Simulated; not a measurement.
# RbZnCl3 (model structure): convergence and level of theory in optics

Settings are changed, step by step, from a base run on RbZnCl3 (model structure). The structure is a model built here, which may or may not match a known phase. It was built so: All Cd replaced by Zn and Cs replaced by Rb in the Pm-3m structure of CsCdCl3.

Method: DFT, PBE, plane-wave PAW, default files, scalar-relativistic, independent-particle optical response without local fields.

Most raw output is cut from this account.

## 1. Set-up

It takes space group Pm-3m (No. 221, cubic). The conventional cell has a = 4.890 Å, b = 4.890 Å, c = 4.890 Å, α = 90.00°, β = 90.00°, γ = 90.00°. Nearest to Rb lie 12 Cl at 3.46 Å. Nearest to Zn lie 6 Cl at 2.44 Å. Cl has 2 Zn at 2.44 Å and 4 Rb at 3.46 Å nearest. All Cd replaced by Zn and Cs replaced by Rb in the Pm-3m structure of CsCdCl3. Farther neighbours and most contacts between anions are not listed.

## 2. Relaxation

The structure was built or cut out here, so it is relaxed before any spectrum is computed.

This step: DFT, PBE, plane-wave PAW, default files, scalar-relativistic, relaxation.

Input file input.yaml:

```yaml
crystal:
  lattice:
    - [4.88979827, 0.0, 0.0]
    - [0.0, 4.88979827, 0.0]
    - [0.0, 0.0, 4.88979827]
  atoms:
    - { symbol: Rb, position: [0.0, 0.0, 0.0] }
    - { symbol: Zn, position: [0.5, 0.5, 0.5] }
    - { symbol: Cl, position: [0.5, 0.5, 0.0] }
    - { symbol: Cl, position: [0.5, 0.0, 0.5] }
    - { symbol: Cl, position: [0.0, 0.5, 0.5] }
kpoints:
  mp_grid: { grid: [5, 5, 5] }
scf:
  occupations: { method: fermi_dirac, width: 0.05 }
hamiltonian:
  xc: pbe
  pseudopotentials: { kind: paw }
output:
  forces: true
  stress: true
relax:
  f_tol: 0.02
  max_steps: 50
  cell: {}
```

On the command line:

```
$ dft run input.yaml --threads 2 --pin off --max-ram 5120MiB --backend cpu --events-out ev --progress --plain --runs-dir out
```

Run time: 4.3 s. Hardware: 2 threads of Intel Xeon Platinum 8488C (Sapphire Rapids), shared host; peak memory 0.44 GiB; 8 s of CPU time.

Step by step:

```csv
step,energy less that of the first step (eV),largest force component (eV/Å),pressure (GPa),volume (Å³)
1,0.0000,0.0000,2.98,116.92
2,-0.0639,0.0000,1.02,122.22
3,-0.0738,0.0000,0.12,125.18
4,-0.0739,0.0000,0.01,125.57
5*,-0.0753,0.0000,0.01,125.57
```

Relaxation steps marked * repeat the geometry before them on a plane-wave basis chosen anew for their cell, so energy and pressure can jump there.

The run keeps the 48 symmetry operations that it works with, so distortions that break them were not tested.

```csv
"conventional cell, symmetrised",before,after,change
a (Å),4.890,5.008,+2.4 %
b (Å),4.890,5.008,+2.4 %
c (Å),4.890,5.008,+2.4 %
volume (Å³/atom),23.38,25.11,+7.4 %
```

The relaxed structure:

```xyz
5
Lattice="5.0077 0.0000 0.0000 0.0000 5.0077 0.0000 0.0000 0.0000 5.0077" Properties=species:S:1:pos:R:3 pbc="T T T"
Rb    0.0000    0.0000    0.0000
Zn    2.5038    2.5038    2.5038
Cl    2.5038    2.5038    0.0000
Cl    2.5038    0.0000    2.5038
Cl    0.0000    2.5038    2.5038
```

The relaxation ends with a pressure of 0.01 GPa.

## 3. Spectrum

The spectrum is a sum over vertical transitions between filled and empty bands at the fixed density, so many empty bands are needed.

This step: DFT, PBE, plane-wave PAW, default files, scalar-relativistic, independent-particle optical response without local fields.

Input file input.yaml:

```yaml
crystal:
  lattice:
    - [5.0076525969, 0.0, 0.0]
    - [0.0, 5.0076525969, 0.0]
    - [0.0, 0.0, 5.0076525969]
  atoms:
    - { symbol: Rb, position: [0.0, 0.0, 0.0] }
    - { symbol: Zn, position: [0.5, 0.5, 0.5] }
    - { symbol: Cl, position: [0.5, 0.5, 0.0] }
    - { symbol: Cl, position: [0.5, 0.0, 0.5] }
    - { symbol: Cl, position: [0.0, 0.5, 0.5] }
kpoints:
  mp_grid: { grid: [5, 5, 5] }
scf:
  occupations: { method: fixed }
hamiltonian:
  xc: pbe
  pseudopotentials: { kind: paw }
output:
  optics:
    e_range: [0, 40]
    de: 0.05
    sigma: 0.1
    nscf_kmesh: { grid: [6, 6, 6] }
    bands: auto
```

It took 32 s on 2 threads; peak memory 1 GiB; 64 s of CPU time.

Numbers from this step:

```
electronic dielectric constant ε∞, mean over x, y and z (by symmetry where fewer were run)                                                          : 3.886
absorption onset, first axis (α over 10⁴ cm⁻¹, or the direct gap if that lies higher)                                                               : 1.846 eV
main peak of Im epsilon, first axis                                                                                                                 : 9.337 eV
centre of weight of the strongest loss peak in the window                                                                                           : 22.27 eV
photocurrent from vertical transitions in a film 500 nm thick on a perfect mirror (two passes), AM1.5G, no front reflection, all carriers collected : 17.83 mA/cm²
least direct gap on the mesh                                                                                                                        : 1.809 eV
bands summed                                                                                                                                        : 101
spectra valid up to                                                                                                                                 : 38.05 eV
program's estimate of the k-sum error in Im epsilon                                                                                                 : 0.06 %
electrons in the f-sum                                                                                                                              : 29.65
```

The Im ε, any direction has structure finer than the step of the table below, so its rows give means over 1 eV, whole bins alone (the curve runs from 0 to 30.8 eV). Peaks (eV: height): 5.6: 2.84, 9.3: 5.15, 11.9: 3.72, 17.5: 2.19.

The Im ε, any direction by photon energy; means over each step:

```csv
photon energy (eV),"Im ε, any direction"
1,0
2,0.386
3,0.732
4,0.870
5,2.20
6,2.47
7,2.44
8,3.51
9,4.40
10,3.38
11,2.60
12,3.23
13,1.93
14,1.35
15,1.35
16,1.70
17,2.01
18,1.70
19,1.11
20,0.920
21,0.492
22,0.396
23,0.285
24,0.301
25,0.326
26,0.196
27,0.190
28,0.122
29,0.0979
30,0.106
```

## 4. One more variant

In this try the input is made faulty on purpose, to show what that does.

Edit input.yaml of step 3 so:

```diff
@@ -15,2 +15,4 @@
   occupations: { method: fixed }
+  n_extra_bands: 2
+  max_iter: 60
 hamiltonian:
@@ -24,2 +26,2 @@
     nscf_kmesh: { grid: [6, 6, 6] }
-    bands: auto
+    bands: scf
```

Run time: 10 s. Hardware: 2 threads; peak memory 0.57 GiB.

The run finished. A setting was moved off its sound value on purpose, so it serves as a test and not as the result.

The fault put into the input: too few empty bands for the window (output.optics.bands = "scf" and scf.n_extra_bands = 2).

The cure is to go back to the base run's input.

ε∞ goes from 3.89 to 2.34, the least direct gap stays at 1.81 eV and the onset goes from 1.85 to 1.83 eV, in 32 % of the base run's time. This run lacks the estimate for the higher bands; the summed bands alone gave 3.86 in the other.

The runs together. The Im ε by photon energy; read off at these points:

```csv
photon energy (eV),sound run,this run
1.0,0,0
2.0,0.497,0.495
3.0,0.732,0.733
4.0,0.839,0.838
5.0,2.30,2.31
5.6,2.84,2.85
6.0,2.45,-
7.0,2.44,-
8.0,3.53,-
8.5,4.33,-
9.0,4.12,-
9.3,5.15,-
10.0,3.62,-
11.0,2.84,-
12.0,3.65,-
13.0,1.96,-
14.0,1.26,-
15.0,1.36,-
16.0,1.71,-
17.0,1.87,-
17.5,2.19,-
18.0,1.52,-
19.0,0.954,-
20.0,1.04,-
21.0,0.515,-
22.0,0.465,-
23.0,0.285,-
24.0,0.321,-
25.0,0.322,-
26.0,0.162,-
27.0,0.181,-
28.0,0.117,-
29.0,0.0963,-
30.0,0.105,-
```

## 5. Static response, r2SCAN

A static field by perturbation theory: the induced potential is included, and the Born charges come with it.

This step: DFT, r2SCAN, plane-wave PAW, default files, scalar-relativistic, static field response by perturbation theory with local fields.

input.yaml, the sections that differ from step 4:

```yaml
scf:
  occupations: { method: fixed }
hamiltonian:
  xc: r2scan
  pseudopotentials: { kind: paw }
dielectric: {}
# crystal, kpoints: as in step 4
# output: removed
```

Elapsed: 55 s, on 2 threads; peak memory 1.4 GiB.

Numbers from this step:

```
electronic dielectric constant ε∞, mean over x, y and z (by symmetry where fewer were run) : 3.294
```

ε∞ with local fields:

```
3.29 0.00 0.00
0.00 3.29 0.00
0.00 0.00 3.29
```

Diagonal elements. Born, by row:

```csv
atom,Z*xx (e),Z*yy (e),Z*zz (e)
Rb1,1.257,1.257,1.257
Zn2,2.845,2.845,2.845
Cl3,-0.842,-0.842,-2.418
Cl4,-0.842,-2.418,-0.842
Cl5,-2.418,-0.842,-0.842
```

The ε∞ with local fields is isotropic, 3.29.

## 6. All-electron LAPW

The same functional with all electrons and no frozen core.

This step: DFT, PBE, all-electron LAPW, scalar-relativistic, independent-particle optical response without local fields.

Edit input.yaml of step 5 so:

```diff
@@ -16,4 +16,10 @@
 hamiltonian:
-  xc: r2scan
-  pseudopotentials: { kind: paw }
-dielectric: {}
+  xc: pbe
+  pseudopotentials: { kind: all_electron, lapw: {} }
+output:
+  optics:
+    e_range: [0, 20]
+    de: 0.05
+    sigma: 0.1
+    nscf_kmesh: { grid: [8, 8, 8] }
+    bands: { spectra_wanted_up_to: 20 }
```

Wall time 61 s (2 threads); peak memory 0.75 GiB.

Numbers from this step:

```
electronic dielectric constant ε∞, mean over x, y and z (by symmetry where fewer were run) : 3.861
least direct gap on the mesh                                                               : 1.810 eV
bands summed                                                                               : 113
spectra valid up to                                                                        : 33.67 eV
electrons in the f-sum                                                                     : 32.71
```

The sum runs over mesh points 0.16 Å⁻¹ apart with no interpolation, so peaks are partly noise of the mesh and static values carry its error.

The runs together. Table of Im ε by photon energy; read off at these points:

```csv
photon energy (eV),base run,all-electron LAPW
1.0,0,0
2.0,0.497,0.0176
3.0,0.732,0.0390
4.0,0.839,0.643
5.0,2.30,2.09
5.6,2.84,2.43
6.0,2.45,1.68
7.0,2.44,2.11
8.0,3.53,4.29
8.5,4.33,4.55
9.0,4.12,4.06
9.3,5.15,4.97
9.4,5.10,5.51
10.0,3.62,3.74
11.0,2.84,2.77
12.0,3.65,3.83
13.0,1.96,1.90
14.0,1.26,1.38
15.0,1.36,1.33
16.0,1.71,2.02
17.0,1.87,1.90
17.5,2.19,2.11
18.0,1.52,1.49
19.0,0.954,0.859
20.0,1.04,1.04
21.0,0.515,-
22.0,0.465,-
23.0,0.285,-
24.0,0.321,-
25.0,0.322,-
26.0,0.162,-
27.0,0.181,-
28.0,0.117,-
29.0,0.0963,-
30.0,0.105,-
```

ε∞ goes from 3.89 to 3.86 and the least direct gap stays at 1.81 eV, at 1.9 times the base run's time. This run lacks the estimate for the higher bands; the summed bands alone gave 3.86 in the other. Part of this change is the error of a sum at mesh points without interpolation, not the method.

## 7. Strain, z +1.0 %

How does the response follow a deformation of the cell?

This step: DFT, PBE, plane-wave PAW, default files, scalar-relativistic, independent-particle optical response without local fields.

Edit input.yaml of step 6 so:

```diff
@@ -4,3 +4,3 @@
     - [0.0, 5.0076525969, 0.0]
-    - [0.0, 0.0, 5.0076525969]
+    - [0.0, 0.0, 5.0577291228]
   atoms:
@@ -17,9 +17,9 @@
   xc: pbe
-  pseudopotentials: { kind: all_electron, lapw: {} }
+  pseudopotentials: { kind: paw }
 output:
   optics:
-    e_range: [0, 20]
+    e_range: [0, 40]
     de: 0.05
     sigma: 0.1
-    nscf_kmesh: { grid: [8, 8, 8] }
-    bands: { spectra_wanted_up_to: 20 }
+    nscf_kmesh: { grid: [6, 6, 6] }
+    bands: auto
```

Run time: 70 s. Hardware: 2 threads; peak memory 1.4 GiB; 2.3 min of CPU time.

Read-outs, printed or worked out from the files:

- electronic dielectric constant ε∞, mean over x, y and z (by symmetry where fewer were run): 3.883
- absorption onset, first axis (α over 10⁴ cm⁻¹, or the direct gap if that lies higher): 1.815 eV
- main peak of Im epsilon, first axis: 9.312 eV
- centre of weight of the strongest loss peak in the window: 22.22 eV
- photocurrent from vertical transitions in a film 500 nm thick on a perfect mirror (two passes), AM1.5G, no front reflection, all carriers collected: 18.79 mA/cm²
- least direct gap on the mesh: 1.766 eV
- bands summed: 99
- spectra valid up to: 37.22 eV
- program's estimate of the k-sum error in Im epsilon: 0.05 %
- electrons in the f-sum: 29.54

The atoms keep their fractional positions in the strained cell; they aren't relaxed.

ε∞ hardly moves (3.886 to 3.883), the least direct gap goes from 1.81 to 1.77 eV, the onset goes from 1.85 to 1.81 eV and the main peak goes from 9.34 to 9.31 eV, at 2.2 times the base run's time.

## 8. Runs side by side

Missteps, static runs and runs along another axis are left out of this table.

Times are for 2 threads of Intel Xeon Platinum 8488C (Sapphire Rapids), shared host. Results by setting:

```csv
no.,run,least direct gap on the mesh (eV),"electronic dielectric constant ε∞, mean over x, y and z (by symmetry where fewer were run)",time,memory (GiB)
1,spectrum,1.809,3.886,32 s,1.0
2,all-electron LAPW (k not converged),1.810,3.861,61 s,0.75
3,"strain, z +1.0 %",1.766,3.883,70 s,1.4
```

## 9. Results

| Quantity | Value |
| --- | --- |
| electronic dielectric constant ε∞, mean over x, y and z (by symmetry where fewer were run) (independent particles) | 3.89 |
| absorption onset, first axis (α over 10⁴ cm⁻¹, or the direct gap if that lies higher) | 1.85 eV |
| main peak of Im epsilon, first axis | 9.34 eV |
| centre of weight of the strongest loss peak in the window, first axis | 22.3 eV |
| photocurrent from vertical transitions in a film 500 nm thick on a perfect mirror (two passes), AM1.5G, no front reflection, all carriers collected | 17.8 mA/cm² |
| electronic dielectric constant ε∞, mean over x, y and z (by symmetry where fewer were run) (static response, r2SCAN) | 3.29 |

**Reading.** ε∞ changes by under 1 % in “all-electron LAPW, against the summed bands alone” and “strain, z +1.0 %”. The absorption coefficient passes 10⁴ cm⁻¹ at 1.85 eV, inside the visible range. Across the runs of step 8 the least direct gap on the mesh runs from 1.77 eV (strain, z +1.0 %) to 1.81 eV (all-electron LAPW (k not converged)), while the wall time spans a factor of 2.2. In the base spectrum excitons and phonon-assisted transitions are missing, and so are local fields; PBE gaps are as a rule too small, which pulls the onset down and ε∞ up. In the base run ε includes the program's bounded estimate of what the bands above those summed add.

[Logs are printed without paths, hosts, clocks, repeated set-up lines and the standing remarks that a program may print on its own settings, such as how far it seeks lower states.]

[Hosts, paths, dates, database ids (printed as entryN), source tags and the programs' standing remarks are cut or masked in the printed files.]
